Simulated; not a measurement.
# KGeF3 (model structure): convergence and level of theory in optics

Aim: to see which settings the spectrum of KGeF3 (model structure) depends on, and what each costs. The cell was made here by substitution or stacking, whether or not such a phase is known. It was built so: All Pb replaced by Ge and Rb replaced by K in the Pm-3m structure of RbPbF3.

Calculated with an electronic-structure code; DFT, PBE, plane-wave PAW, default files, scalar-relativistic, independent-particle optical response without local fields.

**1. The starting structure**

Symmetry: Pm-3m, No. 221, cubic system. Conventional cell: a = 4.511 Å, b = 4.511 Å, c = 4.511 Å, α = 90.00°, β = 90.00°, γ = 90.00°. Ge has 6 F at 2.26 Å nearest. K has 12 F at 3.19 Å nearest. F has 2 Ge at 2.26 Å and 4 K at 3.19 Å nearest. All Pb replaced by Ge and Rb replaced by K in the Pm-3m structure of RbPbF3. Farther neighbours and most contacts between anions are not listed.

Coordinates:

```cif
data_structure
_symmetry_space_group_name_H-M 'P 1'
_symmetry_Int_Tables_number 1
_cell_length_a 4.5113
_cell_length_b 4.5113
_cell_length_c 4.5113
_cell_angle_alpha 90.000
_cell_angle_beta 90.000
_cell_angle_gamma 90.000
_cell_volume 91.82
loop_
_atom_site_label
_atom_site_type_symbol
_atom_site_fract_x
_atom_site_fract_y
_atom_site_fract_z
_atom_site_occupancy
Ge1 Ge 0.50000 0.50000 0.50000 1
K2 K 0.00000 0.00000 0.00000 1
F3 F 0.50000 0.50000 0.00000 1
F4 F 0.50000 0.00000 0.50000 1
F5 F 0.00000 0.50000 0.50000 1
```

**2. Relaxation**

The structure was built or cut out here, so it is relaxed before any spectrum is computed.

This step: DFT, PBE, plane-wave PAW, default files, scalar-relativistic, relaxation.

input.yaml reads:

```yaml
crystal:
  lattice:
    - [4.51134652, 0.0, 0.0]
    - [0.0, 4.51134652, 0.0]
    - [0.0, 0.0, 4.51134652]
  atoms:
    - { symbol: Ge, position: [0.5, 0.5, 0.5] }
    - { symbol: K, position: [0.0, 0.0, 0.0] }
    - { symbol: F, position: [0.5, 0.5, 0.0] }
    - { symbol: F, position: [0.5, 0.0, 0.5] }
    - { symbol: F, position: [0.0, 0.5, 0.5] }
kpoints:
  mp_grid: { grid: [5, 5, 5] }
scf:
  occupations: { method: fermi_dirac, width: 0.05 }
hamiltonian:
  xc: pbe
  pseudopotentials: { kind: paw }
output:
  forces: true
  stress: true
relax:
  f_tol: 0.02
  max_steps: 50
  cell: {}
```

Command:

```bash
$ dft run input.yaml --threads 2 --pin off --max-ram 5120MiB --backend cpu --events-out ev --progress --plain --runs-dir out
```

Numbers of over 12 decimals in the logs are rounded to 6 here.

The log of the run:

```text
Engine: dft, aarch64-unknown-linux-gnu
Pseudopotentials: kind: paw
Pseudopotential: Ge, paw, valence charge 14, recommended cutoff 420 eV (normal), Ge.paw
Pseudopotential: K, paw, valence charge 9, recommended cutoff 420 eV (normal), K.paw
Pseudopotential: F, paw, valence charge 7, recommended cutoff 420 eV (normal), F.paw
Functional definition: PBE
  parameter kappa = 0.804
[...]
F+E_penalty+E_count = -8261.14502344 eV   max|allowed force component| = 9.335e-30 eV/Å   (the final SCF, on the basis selected at the relaxed cell)
  cell:  # Å, volume = 88.1486 Å³
    - [4.450462, 0, 0]
    - [0, 4.450462, 0]
    - [0, 0, 4.450462]
  atoms:
    - { symbol: Ge, position: [0.5, 0.5, 0.5] }
    - { symbol: K, position: [0, 0, 0] }
    - { symbol: F, position: [0.5, 0.5, 0] }
    - { symbol: F, position: [0.5, 0, 0.5] }
    - { symbol: F, position: [0, 0.5, 0.5] }
[key lines of the parts left out:]
SCF converged after 6 iterations
Free energy (F): -8261.145023 eV
Fermi energy:    6.187950 eV
P = ⅓ Tr σ = -0.0140 GPa (-0.140 kbar)
```

The job ended after 5.2 s (2 threads of Arm Neoverse V1, shared host; peak memory 0.35 GiB; 9.3 s of CPU time).

Relaxation path:

```
step  energy less that of the first step (eV)  largest force component (eV/Å)  pressure (GPa)  volume (Å³)
   1                                   0.0000                          0.0000           -1.90        91.82
   2                                  -0.0275                          0.0000           -0.30        88.92
   3                                  -0.0293                          0.0000            0.01        88.41
  4*                                  -0.0229                          0.0000           -0.16        88.41
   5                                  -0.0237                          0.0000            0.00        88.15
  6*                                  -0.0230                          0.0000           -0.01        88.15
```

Relaxation steps marked * repeat the geometry before them on a plane-wave basis chosen anew for their cell, so energy and pressure can jump there.

Forces are held to the 48 operations that the run works with; a distortion that breaks them can't arise in this run.

```csv
"conventional cell, symmetrised",before,after,change
a (Å),4.511,4.450,-1.3 %
b (Å),4.511,4.450,-1.3 %
c (Å),4.511,4.450,-1.3 %
volume (Å³/atom),18.36,17.63,-4.0 %
```

The relaxed structure:

```xyz
5
Lattice="4.4505 0.0000 0.0000 0.0000 4.4505 0.0000 0.0000 0.0000 4.4505" Properties=species:S:1:pos:R:3 pbc="T T T"
Ge    2.2252    2.2252    2.2252
K     0.0000    0.0000    0.0000
F     2.2252    2.2252    0.0000
F     2.2252    0.0000    2.2252
F     0.0000    2.2252    2.2252
```

The relaxation ends with a pressure of -0.01 GPa.

**3. Spectrum**

The spectrum is a sum over vertical transitions between filled and empty bands at the fixed density, so many empty bands are needed.

This step: DFT, PBE, plane-wave PAW, default files, scalar-relativistic, independent-particle optical response without local fields.

input.yaml reads:

```yaml
crystal:
  lattice:
    - [4.4504620161, 0.0, 0.0]
    - [0.0, 4.4504620161, 0.0]
    - [0.0, 0.0, 4.4504620161]
  atoms:
    - { symbol: Ge, position: [0.5, 0.5, 0.5] }
    - { symbol: K, position: [0.0, 0.0, 0.0] }
    - { symbol: F, position: [0.5, 0.5, 0.0] }
    - { symbol: F, position: [0.5, 0.0, 0.5] }
    - { symbol: F, position: [0.0, 0.5, 0.5] }
kpoints:
  mp_grid: { grid: [5, 5, 5] }
scf:
  occupations: { method: fixed }
hamiltonian:
  xc: pbe
  pseudopotentials: { kind: paw }
output:
  optics:
    e_range: [0, 40]
    de: 0.05
    sigma: 0.15
    nscf_kmesh: { grid: [6, 6, 6] }
    bands: auto
```

The log of the run:

```text
[...]
Crystal: 5 atoms, lattice volume = 88.149 Å³
Basis set: ecut = 420 eV, 1743 PW (Γ)
Bands: 27, of which v1, the nominal top of the filled ones, is band 22 counted from 1 (21 counted from 0)
[...]
k-points: 10 of 125
[...]
SCF 1 converged in 10 iterations: F = -8261.145311 eV  dr2 = 1.35e-13
[...]
SCF converged after 10 iterations
Free energy (F): -8261.145311 eV
[...]
Fermi energy:    4.684899 eV
[...]
(head of the table of spectra)
# eps_inf(xx yy zz) = 3.670129 3.670129 3.670129
# eps_inf_bands = all
# eps_inf_summed_bands(xx yy zz) = 3.637351 3.637351 3.637351
# eps_inf_completed(xx yy zz) = 3.670129 3.670129 3.670129
# k_sum = mesh_cells
# eps2_relative_error = 0.0009
# eps_inf_relative_error = 0.0038
# f_sum_n_eff(xx yy zz) = 24.442702 24.442702 24.442702 of n_electrons = 44.000000
# f_sum_n_eff_momentum_only(xx yy zz) = 21.300607 21.300607 21.300607
# n_bands = 97
# n_bands_set_by = photon_energy
# valid_up_to_ev = 45.430532
# evaluated_top_ev = 79.600000
# all_electron_strengths = true
# band_completion = completed
# lanczos_steps = 5
# wanted_up_to_ev = 34.105101
# change_inside_cells = 0.0003 (estimated)
```

Elapsed: 36 s, on 2 threads; peak memory 0.82 GiB; 71 s of CPU time.

Read-outs, printed or worked out from the files:

| Property | Result |
| --- | --- |
| electronic dielectric constant ε∞, mean over x, y and z (by symmetry where fewer were run) | 3.670 |
| absorption onset, first axis (α over 10⁴ cm⁻¹, or the direct gap if that lies higher) | 1.989 eV |
| main peak of Im epsilon, first axis | 3.931 eV |
| centre of weight of the strongest loss peak in the window | 23.68 eV |
| photocurrent from vertical transitions in a film 500 nm thick on a perfect mirror (two passes), AM1.5G, no front reflection, all carriers collected | 14.28 mA/cm² |
| least direct gap on the mesh | 1.989 eV |
| bands summed | 97 |
| spectra valid up to | 45.43 eV |
| program's estimate of the k-sum error in Im epsilon | 0.09 % |
| electrons in the f-sum | 24.44 |

The Im ε, any direction has structure finer than the step of the table below, so its rows give means over 1 eV, whole bins alone (the curve runs from 0 to 35.6 eV). Peaks (eV: height): 3.9: 3.85, 8.2: 2.53, 11.9: 1.79, 20.0: 1.91, 21.4: 3.58.

Im ε, any direction against photon energy; means over each step:

photon energy (eV), Im ε, any direction and a bar:
```
        1       0.00 
        2       0.42 ####
        3       1.72 ###############
        4       3.46 ##############################
        5       2.83 #########################
        6       0.84 #######
        7       1.15 ##########
        8       2.39 #####################
        9       1.41 ############
       10       0.89 ########
       11       1.07 #########
       12       1.55 #############
       13       1.20 ##########
       14       0.90 ########
       15       0.70 ######
       16       0.59 #####
       17       0.67 ######
       18       0.86 #######
       19       0.97 ########
       20       1.47 #############
       21       2.08 ##################
       22       2.02 #################
       23       0.58 #####
       24       0.46 ####
       25       0.35 ###
       26       0.33 ###
       27       0.32 ###
       28       0.46 ####
       29       0.32 ###
       30       0.32 ###
       31       0.29 ###
       32       0.25 ##
       33       0.30 ###
       34       0.24 ##
       35       0.22 ##
```

**4. Spin-orbit coupling**

Does spin-orbit coupling matter here? It needs spinor wave functions, so it costs several times more.

This step: DFT, PBE, plane-wave PAW, default files, with spin-orbit coupling, independent-particle optical response without local fields.

input.yaml, the sections that differ from step 3:

```yaml
hamiltonian:
  xc: pbe
  pseudopotentials: { kind: paw_fr }
magnetization:
  noncollinear: true
  spin_orbit: true
output:
  optics:
    e_range: [0, 15]
    de: 0.05
    sigma: 0.15
    nscf_kmesh: { grid: [6, 6, 6] }
    bands: { spectra_wanted_up_to: 15 }
# crystal, kpoints, scf: as in step 3
```

The log of the run:

```text
[...]
Crystal: 5 atoms, lattice volume = 88.149 Å³
Basis set: ecut = 420 eV, 1743 PW (Γ)
Bands: 54, of which v1, the nominal top of the filled ones, is band 44 counted from 1 (43 counted from 0)
[...]
k-points: 10 of 125
[...]
SCF 1 converged in 11 iterations: F = -8261.272331 eV  dr2 = 7.41e-12
[...]
SCF converged after 11 iterations
Magnetization: |M| = 0.0000 μB,  M = (+0.0000, +0.0000, +0.0000) μB
[...]
Free energy (F): -8261.272331 eV
[...]
Fermi energy:    4.684455 eV
[...]
(head of the table of spectra)
# eps_inf(xx yy zz) = 3.677226 3.677226 3.677226
# eps_inf_bands = all
# eps_inf_summed_bands(xx yy zz) = 3.577893 3.577893 3.577893
# eps_inf_completed(xx yy zz) = 3.677226 3.677226 3.677226
# k_sum = mesh_cells
# eps2_relative_error = 0.0010
# eps_inf_relative_error = 0.0040
# f_sum_n_eff(xx yy zz) = 17.241562 17.241562 17.241562 of n_electrons = 44.000000
# f_sum_n_eff_momentum_only(xx yy zz) = 17.217822 17.217822 17.217822
# n_bands = 104
# n_bands_set_by = photon_energy
# valid_up_to_ev = 21.869131
# evaluated_top_ev = 57.050000
# all_electron_strengths = true
# band_completion = completed
# lanczos_steps = 8
# wanted_up_to_ev = 15.000000
# change_inside_cells = 0.0007 (estimated)
```

Wall time 4.2 min (2 threads); peak memory 1.5 GiB.

Read-outs, printed or worked out from the files:

```
electronic dielectric constant ε∞, mean over x, y and z (by symmetry where fewer were run)                                                          : 3.677
absorption onset, first axis (α over 10⁴ cm⁻¹, or the direct gap if that lies higher)                                                               : 1.942 eV
main peak of Im epsilon, first axis                                                                                                                 : 3.949 eV
photocurrent from vertical transitions in a film 500 nm thick on a perfect mirror (two passes), AM1.5G, no front reflection, all carriers collected : 16.41 mA/cm²
least direct gap on the mesh                                                                                                                        : 1.836 eV
bands summed                                                                                                                                        : 104
spectra valid up to                                                                                                                                 : 21.87 eV
program's estimate of the k-sum error in Im epsilon                                                                                                 : 0.1 %
electrons in the f-sum                                                                                                                              : 17.24
```

The runs together. The Im ε by photon energy; read off at these points:

```
photon energy (eV)  base run  spin-orbit coupling
               1.0         0                    0
               2.0     0.264                0.315
               3.0      1.67                 1.68
               4.0      3.81                 3.79
               5.0      3.25                 3.24
               6.0     0.741                0.740
               7.0      1.08                 1.07
               8.0      2.44                 2.42
               8.2      2.53                 2.52
               9.0      1.29                 1.29
              10.0     0.965                0.966
              11.0      1.02                 1.02
              12.0      1.75                 1.76
              13.0      1.32                 1.32
              14.0     0.991                0.996
              15.0     0.786                0.785
              16.0     0.572                    -
              17.0     0.661                    -
              18.0     0.905                    -
              19.0     0.969                    -
              20.0      1.91                    -
              21.0      1.53                    -
              21.4      3.58                    -
              22.0      2.38                    -
              23.0     0.571                    -
              24.0     0.457                    -
              25.0     0.305                    -
              26.0     0.320                    -
              27.0     0.297                    -
              28.0     0.475                    -
              29.0     0.291                    -
              30.0     0.311                    -
              31.0     0.297                    -
              32.0     0.252                    -
              33.0     0.319                    -
              34.0     0.230                    -
              35.0     0.217                    -
```

ε∞ hardly moves (3.670 to 3.677), the least direct gap goes from 1.99 to 1.84 eV, the onset goes from 1.99 to 1.94 eV and the main peak goes from 3.93 to 3.95 eV, at 6.9 times the base run's time.

**5. Bands for a narrow window**

Against step 3, at the same geometry, the band count changes.

How many empty bands does the window need?

This step: DFT, PBE, plane-wave PAW, default files, scalar-relativistic, independent-particle optical response without local fields.

input.yaml, the sections that differ from step 4:

```yaml
hamiltonian:
  xc: pbe
  pseudopotentials: { kind: paw }
output:
  optics:
    e_range: [0, 40]
    de: 0.05
    sigma: 0.15
    nscf_kmesh: { grid: [6, 6, 6] }
    bands: { spectra_wanted_up_to: 8 }
# crystal, kpoints, scf: as in step 4
# magnetization: removed
```

The log of the run:

```text
[...]
Crystal: 5 atoms, lattice volume = 88.149 Å³
Basis set: ecut = 420 eV, 1743 PW (Γ)
Bands: 27, of which v1, the nominal top of the filled ones, is band 22 counted from 1 (21 counted from 0)
[...]
k-points: 10 of 125
[...]
SCF 1 converged in 10 iterations: F = -8261.145311 eV  dr2 = 1.35e-13
[...]
SCF converged after 10 iterations
Free energy (F): -8261.145311 eV
[...]
Fermi energy:    4.684899 eV
[...]
(head of the table of spectra)
# eps_inf(xx yy zz) = 3.671030 3.671030 3.671030
# eps_inf_bands = all
# eps_inf_summed_bands(xx yy zz) = 3.481740 3.481740 3.481740
# eps_inf_completed(xx yy zz) = 3.671030 3.671030 3.671030
# k_sum = mesh_cells
# eps2_relative_error = 0.0013
# eps_inf_relative_error = 0.0044
# f_sum_n_eff(xx yy zz) = 13.737516 13.737516 13.737516 of n_electrons = 44.000000
# f_sum_n_eff_momentum_only(xx yy zz) = 14.317924 14.317924 14.317924
# n_bands = 37
# n_bands_set_by = photon_energy
# valid_up_to_ev = 15.051419
# loss_band_truncation_warned_of = loss_summed_bands_xx loss_summed_bands_yy loss_summed_bands_zz
# evaluated_top_ev = 47.850000
# all_electron_strengths = true
# band_completion = completed
# lanczos_steps = 10
# wanted_up_to_ev = 8.000000
# change_inside_cells = 0.0010 (estimated)
```

The job ended after 18 s (2 threads; peak memory 0.56 GiB).

Read-outs, printed or worked out from the files:

* electronic dielectric constant ε∞, mean over x, y and z (by symmetry where fewer were run): 3.671
* absorption onset, first axis (α over 10⁴ cm⁻¹, or the direct gap if that lies higher): 1.989 eV
* main peak of Im epsilon, first axis: 3.930 eV
* photocurrent from vertical transitions in a film 500 nm thick on a perfect mirror (two passes), AM1.5G, no front reflection, all carriers collected: 14.28 mA/cm²
* least direct gap on the mesh: 1.989 eV
* bands summed: 37
* spectra valid up to: 15.05 eV
* program's estimate of the k-sum error in Im epsilon: 0.13 %
* electrons in the f-sum: 13.74

The runs together. Table of Im ε by photon energy; read off at these points:

```
photon energy (eV)  base run  bands for a narrow window
               1.0         0                          0
               2.0     0.264                      0.264
               3.0      1.67                       1.67
               4.0      3.81                       3.81
               5.0      3.25                       3.25
               6.0     0.741                      0.741
               7.0      1.08                       1.08
               8.0      2.44                       2.44
               8.2      2.53                       2.53
               9.0      1.29                       1.29
              10.0     0.965                          -
              11.0      1.02                          -
              12.0      1.75                          -
              13.0      1.32                          -
              14.0     0.991                          -
              15.0     0.786                          -
              16.0     0.572                          -
              17.0     0.661                          -
              18.0     0.905                          -
              19.0     0.969                          -
              20.0      1.91                          -
              21.0      1.53                          -
              21.4      3.58                          -
              22.0      2.38                          -
              23.0     0.571                          -
              24.0     0.457                          -
              25.0     0.305                          -
              26.0     0.320                          -
              27.0     0.297                          -
              28.0     0.475                          -
              29.0     0.291                          -
              30.0     0.311                          -
              31.0     0.297                          -
              32.0     0.252                          -
              33.0     0.319                          -
              34.0     0.230                          -
              35.0     0.217                          -
```

ε∞ stays at 3.67, the least direct gap stays at 1.99 eV, the onset stays at 1.99 eV and the main peak stays at 3.93 eV, in 50 % of the base run's time. ε∞ holds because the program estimates the missing bands; the summed bands alone give 3.48 against 3.64.

[end of part 1 of 2]

[Logs are printed without paths, hosts, clocks, repeated set-up lines and the standing remarks that a program may print on its own settings, such as how far it seeks lower states.]

[Hosts, paths, dates, database ids (printed as entryN), source tags and the programs' standing remarks are cut or masked in the printed files.]
